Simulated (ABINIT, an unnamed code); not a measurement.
# Converging GW for WO3 (Pm-3m) in ABINIT

Wanted: a converged G0W0 gap of WO3 (Pm-3m), or an estimate of the limit.

Calculated with ABINIT 10.8.3; LDA and many-body steps on it, plane waves.

## 1. The structure

It takes space group Pm-3m (No. 221, cubic). The conventional cell has a = 3.806 Å, b = 3.806 Å, c = 3.806 Å, α = 90.00°, β = 90.00°, γ = 90.00°. Nearest to W lie 6 O at 1.90 Å. Nearest to O lie 2 W at 1.90 Å. Farther neighbours and most contacts between anions are not listed.

The cell and positions are those that the Materials Project relaxed with its own functionals (PBE, PBE+U or r2SCAN), kept fixed. Spin-orbit coupling is left out unless a step names it.

## 2. Empty states on the mesh, 4×4×4 mesh, 113 bands

This step: ABINIT 10.8.3; DFT, LDA, plane waves, norm-conserving pseudopotentials.

The sums over transitions need many empty states on a uniform mesh; this step solves for them.

run.abi

```
acell 3*1.0 Angstrom
rprim 
  3.806204750000 0.000000000000 0.000000000000
  0.000000000000 3.806204750000 0.000000000000
  0.000000000000 0.000000000000 3.806204750000
ntypat 2
znucl 74 8
natom 4
typat 1 2 2 2
xred 
  0.000000000000 0.000000000000 0.000000000000
  0.000000000000 0.000000000000 0.500000000000
  0.000000000000 0.500000000000 0.000000000000
  0.500000000000 0.000000000000 0.000000000000
pp_dirpath "pseudos"
pseudos "W.upf, O.upf"
ecut 36
ngkpt 4 4 4
nshiftk 1
shiftk 0 0 0
kptopt 1
chksymbreak 0
irdden 1
istwfk *1
nband 113
prtvol 0
optdriver 6
gwr_task "HDIAGO"
paral_kgb 0
occopt 1
indata_prefix "in"
outdata_prefix "out"
tmpdata_prefix "tmp"
```

The run is started by

```sh
$ OMP_NUM_THREADS=1 mpirun -n 4 abinit run.abi > log
```

The log of the run:

```text
.Version 10.8.3 of ABINIT. v10.8.2 released Aug 2026.

 Symmetries : space group Pm -3 m (#221); Bravais cP (primitive cubic)
[... echo of the input left out ...]
== DATASET  1 ==================================================================
-   mpi_nproc: 4, omp_nthreads: 1 (-1 if OMP is not activated)

--- !DatasetInfo
iteration_state: {dtset: 1, }
dimensions: {natom: 4, nkpt: 10, mband: 113, nsppol: 1, nspinor: 1, nspden: 1, mpw: 3887, }
cutoff_energies: {ecut:  36.0, pawecutdg:  -1.0, }
[...]
Indirect band gap semiconductor
 Fundamental gap:     0.538 (eV)
   VBM:     3.469 (eV) at k: [ 5.0000E-01,  5.0000E-01,  5.0000E-01]
   CBM:     4.007 (eV) at k: [ 0.0000E+00,  0.0000E+00,  0.0000E+00]
 Direct gap:         1.602 (eV) at k: [ 0.0000E+00,  0.0000E+00,  0.0000E+00]

== END DATASET(S) ==============================================================
================================================================================

 -outvars: echo values of variables after computation  --------
           etotal      0.0000000000E+00
            nband         113
             nkpt          10
          spgroup         221
 [... the other variables as echoed above ...]

 Calculation completed.
```

It took 2.1 min on 4 MPI ranks of Arm Neoverse V1, shared host; peak memory 3.4 GiB; 8.3 min of CPU time.

Numbers from this step:

- gap: 0.5376 eV
- k of the valence top: 0.5, 0.5, 0.5
- k of the conduction bottom: 0, 0, 0
- least direct gap: 1.602 eV
- k points computed: 10
- lowest point of the top converged band, above the valence top: 71.9921 eV

On this mesh the gap is 0.538 eV.

The density comes from a self-consistent run that is not shown.

## 3. Screening, 4×4×4 mesh, 27 bands, screening to 62.6 eV

The RPA dielectric matrix is built and inverted for each q.

This step: RPA screening on LDA, plane waves, norm-conserving pseudopotentials.

Edit run.abi of step 2 so:

```diff
@@ -22,10 +22,11 @@
 chksymbreak 0
-irdden 1
 istwfk *1
-nband 113
-prtvol 0
-optdriver 6
-gwr_task "HDIAGO"
-paral_kgb 0
 occopt 1
+irdwfk 1
+optdriver 3
+nband 27
+ecuteps 2.3
+inclvkb 2
+awtr 1
+symchi 1
 indata_prefix "in"
```

The log of the run:

```text
.Version 10.8.3 of ABINIT. v10.8.2 released Aug 2026.

 Symmetries : space group Pm -3 m (#221); Bravais cP (primitive cubic)
[... echo of the input left out ...]
== DATASET  1 ==================================================================
-   mpi_nproc: 4, omp_nthreads: 1 (-1 if OMP is not activated)

--- !DatasetInfo
iteration_state: {dtset: 1, }
dimensions: {natom: 4, nkpt: 10, mband: 27, nsppol: 1, nspinor: 1, nspden: 1, mpw: 3887, }
cutoff_energies: {ecut:  36.0, pawecutdg:  -1.0, }
electrons: {nelect:   3.20000000E+01, charge:   0.00000000E+00, occopt:   1.00000000E+00, tsmear:   1.00000000E-02, }

 SCREENING: Calculation of the susceptibility and dielectric matrices

 Based on a program developped by R.W. Godby, V. Olevano, G. Onida, and L. Reining.
 Incorporated in ABINIT by V. Olevano, G.-M. Rignanese, and M. Torrent.
.Using double precision arithmetic ; gwpc =  8

[... cell and pseudopotentials left out ...]
--------------------------------------------------------------------------------

 ==== K-mesh for the wavefunctions ====
 Number of points in the irreducible wedge :    10
[... list of points left out ...]
 Together with 48 symmetry operations and time-reversal symmetry
 yields    64 points in the full Brillouin Zone.

 ==== Q-mesh for the screening function ====
 Number of points in the irreducible wedge :    10
[... list of points left out ...]
 Together with 48 symmetry operations and time-reversal symmetry
 yields    64 points in the full Brillouin Zone.

 setmesh: FFT mesh size selected  =    25x   25x   25
          total number of points  =        15625

 vcoul_init : cutoff-mode = AUXILIARY_FUNCTION
 q-points for optical limit:   1
     1)      0.000010    0.000020    0.000030

- screening: taking advantage of time-reversal symmetry
- Maximum band index for partially occupied states nbvw = 16
- Remaining bands to be divided among processors   nbcw = 11
- Number of bands treated by each node ~2

 Number of electrons calculated from density =   32.0000; Expected =   32.0000
 average of density, n =  0.085996
 r_s =    1.4054
 omega_plasma =   28.2875 [eV]

 calculating chi0 at frequencies [eV] :
  1    0.000000E+00    0.000000E+00
  2    0.000000E+00    2.828747E+01

--------------------------------------------------------------------------------
  q-point number  1        q = ( 0.000000, 0.000000, 0.000000) [r.l.u.]
--------------------------------------------------------------------------------
[... chi0 elements left out ...]
 For q-point:  0.000010 0.000020 0.000030
  dielectric constant =  16.2352
  dielectric constant without local fields =  16.9444

  Average fulfillment of the sum rule on Im[epsilon] for q-point    1 :     18.23  [%]
[... wings left out ...]
  q-point number  2        q = ( 0.250000, 0.000000, 0.000000) [r.l.u.]
--------------------------------------------------------------------------------
[... chi0 elements left out ...]
  Average fulfillment of the sum rule on Im[epsilon] for q-point    2 :     39.65  [%]

 [... 8 further q-points ...]
```

Wall time 6.2 s (4 MPI ranks); peak memory 0.72 GiB.

Numbers from this step:

| Quantity | Value |
| --- | --- |
| ε∞ with local fields, on this mesh, along the program's q direction | 16.24 |
| the same without local fields | 16.94 |
| plasma frequency | 28.29 eV |
| plane waves in the screening matrix | 81 |

Local fields lower ε∞ by 4 %. On a Γ-centred mesh this coarse the value itself is usually too large, while a short band sum pulls it down.

## 4. 27 bands, 62.6 eV

The self-energy is evaluated for the states that the input lists, and the levels follow from it, in one-shot runs by the linearised quasiparticle equation.

This step: G0W0 on LDA, plane waves, norm-conserving pseudopotentials.

Edit run.abi of step 3 so:

```diff
@@ -25,8 +25,17 @@
 irdwfk 1
-optdriver 3
+optdriver 4
 nband 27
+gwcalctyp 0
+ecutsigx 36
+symsigma 1
+nkptgw 2
+kptgw 
+  0.5000000000 0.5000000000 0.5000000000
+  0.0000000000 0.0000000000 0.0000000000
+bdgw 
+  14 19
+  14 19
 ecuteps 2.3
-inclvkb 2
-awtr 1
-symchi 1
+irdscr 1
+ppmodel 1
 indata_prefix "in"
```

The log of the run:

```text
.Version 10.8.3 of ABINIT. v10.8.2 released Aug 2026.

 Symmetries : space group Pm -3 m (#221); Bravais cP (primitive cubic)
[... echo of the input left out ...]
== DATASET  1 ==================================================================
-   mpi_nproc: 4, omp_nthreads: 1 (-1 if OMP is not activated)

--- !DatasetInfo
iteration_state: {dtset: 1, }
dimensions: {natom: 4, nkpt: 10, mband: 27, nsppol: 1, nspinor: 1, nspden: 1, mpw: 3887, }
cutoff_energies: {ecut:  36.0, pawecutdg:  -1.0, }
electrons: {nelect:   3.20000000E+01, charge:   0.00000000E+00, occopt:   1.00000000E+00, tsmear:   1.00000000E-02, }

 SIGMA: Calculation of the GW corrections

 Based on a program developped by R.W. Godby, V. Olevano, G. Onida, and L. Reining.
 Incorporated in ABINIT by V. Olevano, G.-M. Rignanese, and M. Torrent.
.Using double precision arithmetic ; gwpc =  8

[... cell and pseudopotentials left out ...]
--------------------------------------------------------------------------------

 ==== K-mesh for the wavefunctions ====
 Number of points in the irreducible wedge :    10
[... list of points left out ...]
 Together with 48 symmetry operations and time-reversal symmetry
 yields    64 points in the full Brillouin Zone.

 ==== Q-mesh for screening function ====
 Number of points in the irreducible wedge :    10
[... list of points left out ...]
 Together with 48 symmetry operations and time-reversal symmetry
 yields    64 points in the full Brillouin Zone.

 vcoul_init : cutoff-mode = AUXILIARY_FUNCTION
 q-points for optical limit:   1
     1)      0.000010    0.000020    0.000030
 setmesh: FFT mesh size selected  =    40x   40x   40
          total number of points  =        64000

 Number of electrons calculated from density =   32.0000; Expected =   32.0000
 average of density, n =  0.085996
 r_s =    1.4054
 omega_plasma =   28.2875 [eV]

 === KS Band Gaps ===
  >>>> For spin  1
   Minimum direct gap =   1.6020 [eV], located at k-point      :   0.0000  0.0000  0.0000
   Fundamental gap    =   0.5376 [eV], Top of valence bands at :   0.5000  0.5000  0.5000
                                       Bottom of conduction at :   0.0000  0.0000  0.0000
 SIGMA fundamental parameters:
 PLASMON POLE MODEL  1
 number of plane-waves for SigmaX                 3887
 number of plane-waves for SigmaC and W             81
 number of plane-waves for wavefunctions          3887
 number of bands                                    27
 number of independent spin polarizations            1
 number of spinorial components                      1
 number of k-points in IBZ                          10
 number of q-points in IBZ                          10
 number of symmetry operations                      48
 number of k-points in BZ                           64
 number of q-points in BZ                           64
 number of frequencies for dSigma/dE                 9
 frequency step for dSigma/dE [eV]                0.25
 number of omega for Sigma on real axis              0
 max omega for Sigma on real axis  [eV]           0.00
 zcut for avoiding poles [eV]                     0.10

 EPSILON^-1 parameters (SCR file):
 dimension of the eps^-1 matrix on file             81
 dimension of the eps^-1 matrix used                81
 number of plane-waves for wavefunctions          3887
 number of bands                                    27
 number of q-points in IBZ                          10
 number of frequencies                               2
 number of real frequencies                          1
 number of imag frequencies                          1

 matrix elements of self-energy operator (all in [eV])

 Perturbative Calculation

--- !SelfEnergy_ee
iteration_state: {dtset: 1, }
kpoint     : [   0.500,    0.500,    0.500, ]
spin       : 1
KS_gap     :    5.462
QP_gap     :    7.095
Delta_QP_KS:    1.633
data: !SigmaeeData |
     Band     E0 <VxcDFT>   SigX SigC(E0)      Z dSigC/dE  Sig(E)    E-E0       E
       14   3.469 -20.303 -25.341   5.705   0.729  -0.373 -19.816   0.486   3.955
       15   3.469 -20.303 -25.341   5.705   0.729  -0.373 -19.816   0.486   3.955
       16   3.469 -20.303 -25.341   5.705   0.729  -0.373 -19.816   0.486   3.955
       17   8.931 -19.316 -12.406  -4.063   0.744  -0.343 -17.196   2.119  11.050
       18   8.931 -19.316 -12.406  -4.063   0.744  -0.343 -17.196   2.119  11.050
       19   8.931 -19.316 -12.406  -4.063   0.744  -0.343 -17.196   2.119  11.050

--- !SelfEnergy_ee
iteration_state: {dtset: 1, }
kpoint     : [   0.000,    0.000,    0.000, ]
spin       : 1
KS_gap     :    1.602
QP_gap     :    3.164
Delta_QP_KS:    1.562
data: !SigmaeeData |
     Band     E0 <VxcDFT>   SigX SigC(E0)      Z dSigC/dE  Sig(E)    E-E0       E
[...]
17   4.007 -16.564 -11.423  -2.695   0.798  -0.253 -14.613   1.951   5.958
       18   4.007 -16.564 -11.423  -2.695   0.798  -0.253 -14.613   1.951   5.958
       19   4.007 -16.564 -11.423  -2.695   0.798  -0.253 -14.613   1.951   5.958

== END DATASET(S) ==============================================================
================================================================================

 -outvars: echo values of variables after computation  --------
           etotal      0.0000000000E+00
            nband          27
             nkpt          10
          spgroup         221
 [... the other variables as echoed above ...]

 Calculation completed.
```

It took 3.4 s on 4 MPI ranks; peak memory 0.53 GiB.

Numbers from this step:

- G0W0 gap on the points computed: 2.003 eV
- starting gap on the mesh: 0.5376 eV
- k of the valence top: 0.5, 0.5, 0.5
- k of the conduction bottom: 0, 0, 0
- Z at the valence top: 0.729
- Z at the conduction bottom: 0.798
- least direct G0W0 gap on the computed points: 3.164 eV

The gap on the mesh goes from 0.54 eV to 2.00 eV, a correction of +1.47 eV.

## 5. Screening, 4×4×4 mesh, 52 bands, screening to 114.3 eV

This step: RPA screening on LDA, plane waves, norm-conserving pseudopotentials.

Edit run.abi of step 4 so:

```diff
@@ -25,17 +25,8 @@
 irdwfk 1
-optdriver 4
-nband 27
-gwcalctyp 0
-ecutsigx 36
-symsigma 1
-nkptgw 2
-kptgw 
-  0.5000000000 0.5000000000 0.5000000000
-  0.0000000000 0.0000000000 0.0000000000
-bdgw 
-  14 19
-  14 19
-ecuteps 2.3
-irdscr 1
-ppmodel 1
+optdriver 3
+nband 52
+ecuteps 4.2
+inclvkb 2
+awtr 1
+symchi 1
 indata_prefix "in"
```

The log of the run:

```text
.Version 10.8.3 of ABINIT. v10.8.2 released Aug 2026.

 Symmetries : space group Pm -3 m (#221); Bravais cP (primitive cubic)
[... echo of the input left out ...]
== DATASET  1 ==================================================================
-   mpi_nproc: 4, omp_nthreads: 1 (-1 if OMP is not activated)

--- !DatasetInfo
iteration_state: {dtset: 1, }
dimensions: {natom: 4, nkpt: 10, mband: 52, nsppol: 1, nspinor: 1, nspden: 1, mpw: 3887, }
cutoff_energies: {ecut:  36.0, pawecutdg:  -1.0, }
electrons: {nelect:   3.20000000E+01, charge:   0.00000000E+00, occopt:   1.00000000E+00, tsmear:   1.00000000E-02, }

 SCREENING: Calculation of the susceptibility and dielectric matrices

 Based on a program developped by R.W. Godby, V. Olevano, G. Onida, and L. Reining.
 Incorporated in ABINIT by V. Olevano, G.-M. Rignanese, and M. Torrent.
.Using double precision arithmetic ; gwpc =  8

[... cell and pseudopotentials left out ...]
--------------------------------------------------------------------------------

 ==== K-mesh for the wavefunctions ====
 Number of points in the irreducible wedge :    10
[... list of points left out ...]
 Together with 48 symmetry operations and time-reversal symmetry
 yields    64 points in the full Brillouin Zone.

 ==== Q-mesh for the screening function ====
 Number of points in the irreducible wedge :    10
[... list of points left out ...]
 Together with 48 symmetry operations and time-reversal symmetry
 yields    64 points in the full Brillouin Zone.

 setmesh: FFT mesh size selected  =    27x   27x   27
          total number of points  =        19683

 vcoul_init : cutoff-mode = AUXILIARY_FUNCTION
 q-points for optical limit:   1
     1)      0.000010    0.000020    0.000030

- screening: taking advantage of time-reversal symmetry
- Maximum band index for partially occupied states nbvw = 16
- Remaining bands to be divided among processors   nbcw = 36
- Number of bands treated by each node ~9

 Number of electrons calculated from density =   32.0000; Expected =   32.0000
 average of density, n =  0.085996
 r_s =    1.4054
 omega_plasma =   28.2875 [eV]

 calculating chi0 at frequencies [eV] :
  1    0.000000E+00    0.000000E+00
  2    0.000000E+00    2.828747E+01

--------------------------------------------------------------------------------
  q-point number  1        q = ( 0.000000, 0.000000, 0.000000) [r.l.u.]
--------------------------------------------------------------------------------
[... chi0 elements left out ...]
 For q-point:  0.000010 0.000020 0.000030
  dielectric constant =  16.5078
  dielectric constant without local fields =  17.2351

  Average fulfillment of the sum rule on Im[epsilon] for q-point    1 :     43.22  [%]
[... wings left out ...]
  q-point number  2        q = ( 0.250000, 0.000000, 0.000000) [r.l.u.]
--------------------------------------------------------------------------------
[... chi0 elements left out ...]
  Average fulfillment of the sum rule on Im[epsilon] for q-point    2 :     66.05  [%]

 [... 8 further q-points ...]
```

Wall time 19 s (4 MPI ranks); peak memory 0.86 GiB.

This step gave:

```
ε∞ with local fields, on this mesh, along the program's q direction : 16.51
the same without local fields                                       : 17.24
plasma frequency                                                    : 28.29 eV
plane waves in the screening matrix                                 : 171
```

(Continued in part 2 of 2.)

[Paths, hosts, dates, memory and timing lines, banners, echoed tables and standing remarks are left out of the program output.]

[Logs are printed without paths, hosts, clocks, repeated set-up lines and the standing remarks that a program may print on its own settings, such as how far it seeks lower states.]

[Runs of the session that timed out or met a known fault of the program may be left out.]

[Hosts, paths, dates, database ids (printed as entryN), source tags and the programs' standing remarks are cut or masked in the printed files.]

[G0W0 gaps are taken among the corrected bands and points alone; a level outside them can change the order at an edge.]

[Where the unnamed code stands beside ABINIT at settings called matched, ABINIT's density can come from a denser mesh and the files from another edition; pairs whose starting gaps differed by over 0.03 eV were left out, so agreement reads better than it is.]
